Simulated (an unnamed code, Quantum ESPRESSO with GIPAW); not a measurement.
# From a field gradient to a quadrupolar line: 39K in KAlH4

A plane-wave PAW calculation (PBEsol, the unnamed code) gives this electric field gradient, in 10²¹ V/m² and Cartesian axes, at one K site of KAlH4 (atom 1; KH8; site symmetry -4):

```
      0.0713        0.0000        0.0000
      0.0000        0.0713        0.0000
      0.0000        0.0000       -0.1425
```

39K has spin 3/2, Q = 0.0603 barn and |γ|/2π = 1.9893 MHz/T. The cell is the I4_1/a form of a database entry, atoms relaxed, static and at 0 K. 

**Task.** Find C_Q, η_Q and ν_Q, and the shift and width of the central transition under fast MAS at 11.7 T and 20 T.

1. The tensor is symmetric and traceless. Its eigenvalues, ordered by size, are V_xx = 0.0713, V_yy = 0.0713 and V_zz = -0.1425.

2. η_Q = (V_xx − V_yy)/V_zz = 0.000.

3. C_Q = eQV_zz/h. One unit of 10²¹ V/m² with one barn gives 24.18 MHz, so C_Q = 24.18 × 0.0603 × −0.1425 = -0.208 MHz. A spectrum shows its size, not its sign.

4. ν_Q = 3C_Q/[2I(2I−1)] = 0.104 MHz in size, and P_Q = |C_Q|√(1 + η²/3) = 0.208 MHz.

5. The resonances lie at ν0 = 23.28 and 39.79 MHz, so ν_Q/ν0 is 0.004 at most and second order holds. The centre of gravity moves by δ_Q = −(3/40)(P_Q/ν0)² F × 10⁶ ppm, with F = [I(I+1) − 3/4]/[I²(2I−1)²] = 0.3333: -1.99 ppm at 11.7 T and -0.682 ppm at 20 T.

6. Summing the second-order term over orientations gives a full width of 4.27 ppm (0.099 kHz) and 1.46 ppm (0.058 kHz). In ppm both fall as 1/B²: (11.7/20)² = 0.342. The spinning rate must pass the static width for this shape to show cleanly.

The run (unnamed code, SCF and fields at the nuclei, PBEsol, KAlH4, 12 atoms, k-mesh 5×5×5, cutoff 420 eV) took 2.5 s on 4 threads of Arm Neoverse V1, shared host.

[Banner, clock, file and message-heading lines were taken out of the pw.x and gipaw.x logs.]

[Logs are printed without paths, hosts, clocks, repeated set-up lines and the standing remarks that a program may print on its own settings, such as how far it seeks lower states.]

[Hosts, paths, dates, database ids (printed as entryN), source tags and the programs' standing remarks are cut or masked in the printed files.]

[This study's Quantum ESPRESSO runs used a patched development version (8.0dev).]
